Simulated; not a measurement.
# Charge state +1 of Ti_Al in AlN (F-43m), part 2 of 2

Aim: the structure, spin and electronic states of Ti_Al in AlN (F-43m) with charge +1. The model is a cell of 54 host atoms with 1 Al taken out and 1 Ti put in.

Plane-wave PAW DFT, r2SCAN; relaxation and single points of a defect supercell at fixed charge in a uniform background.

So far: The starting structure; Geometry, r2SCAN.

### Step 3. Single point

Level of this step: plane-wave PAW DFT, r2SCAN; single point of a charged defect supercell on the structure relaxed with r2SCAN; PAW set soft_1.

The relaxed structure is kept and the sampling changed to a 2×2×2 shifted mesh. This run also reports how far each state near the gap is spread.

The sampling is now a 2×2×2 shifted mesh.

qp1.point/input.yaml reads:

```yaml
crystal:
  checkpoint: "../qp1.relax.run"
  host: checkpoint
total_charge: 1
basis:
  ecutwfc: 500
  xc_grid: 2
hamiltonian:
  xc: r2scan
  pseudopotentials: { kind: paw, paw: { folder: soft_1 } }
kpoints:
  mp_grid: { grid: [2, 2, 2], shift: [0.5, 0.5, 0.5] }
scf:
  occupations: { method: fermi_dirac, width: 0.01 }
  max_iter: 60
output:
  forces: true
  eigenvalues: true
  charged_corrections:
    epsilon: 4.64
    static_epsilon: 8.51
    defect_position: [0.333333, 0.666667, 0.666667]
  eigenstates: { localisation: true }
  populations: true
checkpoint:
  read: "../qp1.relax.run"
  write: "../qp1.point.run"
  compress: false
  write_wavefunctions: false
  write_every: 100000
```

The run is started by

```
$ dft run input.yaml --threads 4 --pin off --max-ram 7536MiB --backend cpu --events-out ev --progress --plain --runs-dir out
```

Numbers of over 12 decimals in the logs are rounded to 6 here.

Output:

```text
[...]
crystal.checkpoint: the structure is that of <dir>, a `relax` run, at its step 5: its result, under r2scan at a charge of 1 e; 54 atoms read, 0 with a starting moment; crystal.structure_sha256 for this input is
[...]
Crystal: 54 atoms, lattice volume = 563.102 Å³
Basis set: ecut = 500 eV, 14331 PW (Γ), exchange–correlation on 144×144×144 points (8 copies of the dense FFT grid, shifted against one another)
Bands: 166, of which v1, the nominal top of the filled ones, is band 112 counted from 1 (111 counted from 0)
Symmetry: 1 space group operations
[...]
k-points: 4 of 8 (time reversal used)
[...]
Stability of the state it starts from, as read at its close in the unpolarized treatment: not read negative (Ritz values of 1 − χ₀K, real part plus size of imaginary part, from 1.0 to 1.2, by its mixing steps under no symmetry)
[...]
SCF iter   8: F=-27040.769240 eV  HF=-27040.769240 eV  |F-HF|=7.89e-10  |Δ(HF+E_count)|=   1.86e-8  Δρ=1.57e-6  dr2=1.03e-8  dr2_τ=1.26e-9  ethr=4.46e-11  ⟨swp⟩=9.8  Hψ=2711  notcnv=0
SCF 1 converged in 8 iterations: F = -27040.769240 eV  dr2 = 1.03e-8
[...]
SCF converged after 8 iterations
Free energy (F): -27040.769240 eV
[...]
Internal energy: -27040.769240 eV  (E = F + TS)
E sigma→0 (E₀):  -27040.769240 eV
Fermi energy:    8.792322 eV
[...]
--- Forces (eV/Å), atoms counted from 1 ---
  atom   1  Al     0.03944282     0.04160086     0.04181236
  atom   2  N     -0.04500846    -0.04033581    -0.04102420
  [... 15 atoms left out ...]
  atom  18  N     -0.09400039    -0.05382601    -0.04944826
  [... 4 atoms left out ...]
  atom  23  Al     0.04163214     0.02035211     0.04037749
  [... 1 atom left out ...]
  atom  25  Al     0.01035936     0.04008538     0.02443847
  [... 4 atoms left out ...]
  atom  30  N     -0.04462541    -0.10070782    -0.04836143
  atom  31  Al     0.04278426     0.03972762     0.02168331
  [... 2 atoms left out ...]
  atom  34  N     -0.04911226    -0.04935129    -0.09659510
  atom  35  Ti     0.09994722     0.10807821     0.10195829
  atom  36  N     -0.03186737    -0.02936910    -0.02942960
  [... 10 atoms left out ...]
  atom  47  Al     0.02182105     0.04171960     0.01162862
  [... 5 atoms left out ...]
  atom  53  Al     0.02555314     0.03648072     0.04141359
  [... 1 atom left out ...]
  max |Σ_I F_I| component: 1.71e-2 eV/Å
--- Charged-cell corrections in eV (Makov–Payne, q = +1.000 e, ε = 4.640 of the electrons, 8.510 with the ions) ---
[...]
E_corr1          = +0.542727  (monopole, q²α_M/2εL)
  F Makov-Payne    = n/a  (the rows are of the electrons' constant alone; dft place-levels tells what screens the charge)
[...]
--- Band table (eV) ---
[...]
[... further k-points left out ...]
--- Löwdin populations: 54 sites ---
  site symbol       q [e]
     0     Al      1.8781
     1      N      6.0401
  [... 15 atoms left out ...]
    17      N      5.9339
  [... 4 atoms left out ...]
    22     Al      1.8903
  [... 1 atom left out ...]
    24     Al      1.8910
  [... 4 atoms left out ...]
    29      N      5.9342
    30     Al      1.8904
  [... 2 atoms left out ...]
    33      N      5.9340
    34     Ti     10.6674
    35      N      5.9358
  [... 10 atoms left out ...]
    46     Al      1.8910
  [... 5 atoms left out ...]
    52     Al      1.8903
  [... 1 atom left out ...]
  spilling = 0.007489 (of n_electrons = 224.000000)
```

It took 52 s on 4 threads of Arm Neoverse V1, shared host; peak memory 2.6 GiB; 3.2 min of CPU time.

In the SCF lines HF is the Harris–Foulkes energy and dr2 the Hartree energy of the density residual, in eV; the loop may stop once dr2 is under the threshold and the program's other checks hold. Hψ counts applications of the Hamiltonian.

Under r2SCAN at a 2×2×2 shifted mesh the largest force component on this structure is 0.11 eV/Å, so it isn't at rest in these settings.

States next to the filling edge at the first k-point, on the run's own zero (eigenstates.tsv). The participation number counts the atoms that a state is spread over, of 54; bands count from 0.

| spin | band | energy (eV) | occupation | participation | largest share on | share |
| --- | --- | --- | --- | --- | --- | --- |
| both | 106 | 6.505 | 2.00 | 25.8 | N10 | 0.09 |
| both | 107 | 6.528 | 2.00 | 29.2 | N14 | 0.05 |
| both | 108 | 6.608 | 2.00 | 31.8 | N38 | 0.05 |
| both | 109 | 6.608 | 2.00 | 31.8 | N38 | 0.05 |
| both | 110 | 6.838 | 2.00 | 26.9 | N2 | 0.06 |
| both | 111 | 6.838 | 2.00 | 26.9 | N44 | 0.06 |
| both | 112 | 10.750 | 0.00 | 2.1 | Ti35 | 0.69 |
| both | 113 | 10.750 | 0.00 | 2.1 | Ti35 | 0.69 |
| both | 114 | 11.243 | 0.00 | 5.2 | Ti35 | 0.42 |
| both | 115 | 11.402 | 0.00 | 5.0 | Ti35 | 0.43 |
| both | 116 | 11.403 | 0.00 | 5.0 | Ti35 | 0.43 |

Under r2SCAN at the first k-point of a 2×2×2 shifted mesh, the highest filled state is spread over 27 of 54 atoms, and the lowest empty one, 3.91 eV above it, is spread over 2 of 54 atoms.

Löwdin populations of the atoms near the centre, and their excess over far atoms of the same element, which can also hold differences between inequivalent host sites (the log counts sites from 0):

| atom | distance from the centre (Å) | electrons | excess |
| --- | --- | --- | --- |
| Ti35 | 0.02 | 10.667 | - |
| N36 | 1.91 | 5.936 | -0.105 |
| N30 | 1.91 | 5.934 | -0.106 |
| N18 | 1.92 | 5.934 | -0.107 |
| N34 | 1.92 | 5.934 | -0.106 |
| Al31 | 3.11 | 1.890 | 0.013 |
| Al53 | 3.11 | 1.890 | 0.013 |
| Al25 | 3.11 | 1.891 | 0.013 |

From the caveats of place-levels on the r2SCAN run of this state at a 2×2×2 shifted mesh, each cut to its opening words:

- charge +1: it parts from the run at its places by a charge that spreads by about 1.6 Å along one vector (1.3 Å or more is wide), by the spins about the atoms, where the [...]
- charge +1: its alignment with the host at atomic sites is doubtful: the mean over the far sites moves by -0.0705 eV from their farther parts to their nearer, more than [...]

### Step 4. Outcome

| Quantity | Value |
| --- | --- |
| charge | +1 |
| total moment | none, the run has no spin polarisation |
| energy gained in the first finished relaxation of this state as set up | 1.57 eV, from the randomly displaced start |
| largest displacement from the ideal sites | 0.04 Å |
| neighbours of Ti35 | N 1.91, N 1.91, N 1.91, N 1.92, Al 3.11, Al 3.11, Al 3.11, Al 3.12, Al 3.12, Al 3.12, Al 3.12, Al 3.12, Al 3.12, Al 3.12 Å |
| move of Ti35 off its site | 0.01 Å |
| highest filled state at the first k-point | spread over 27 of 54 atoms |
| lowest empty state at the first k-point | 3.91 eV above it, spread over 2 of 54 atoms |

At charge +1 the cell relaxes by 1.57 eV from its start (a figure that depends in part on that start) in its first finished relaxation; after the last one (r2SCAN) atoms stand up to 0.04 Å from the ideal sites; at the first k-point the highest filled state is spread over 27 of 54 atoms and the lowest empty one lies 3.91 eV above it. place-levels (r2SCAN) holds charge +1 at 0 μB, and puts (+1/0) at 3.52 eV above the valence top, with a gap of 3.92 eV. The energy fell by 1.566 eV from the randomly displaced start; against the sites as typed, Al29 ends farthest off, by 0.04 Å, once the mean shift is taken out. Against a neutral run at the same places, place-levels reads the difference in charge as wide (1.63 Å where it is widest against the cell, wide from 1.31 Å); the carrier so read can be that of either run. What this leaves open: r2SCAN makes the gap too small and tends to spread out bound carriers; force components of up to 0.11 eV/Å remain in a run at the final settings.

[Logs are printed without paths, hosts, clocks, repeated set-up lines and the standing remarks that a program may print on its own settings, such as how far it seeks lower states.]

[Hosts, paths, dates, database ids (printed as entryN), source tags and the programs' standing remarks are cut or masked in the printed files.]

[A defect's name tells the site on which it was built; relaxed atoms can leave that site.]

[For some hosts the program warned that the k-mesh of the response run may be too coarse for force constants and the static dielectric constant; such warnings are not shown here.]
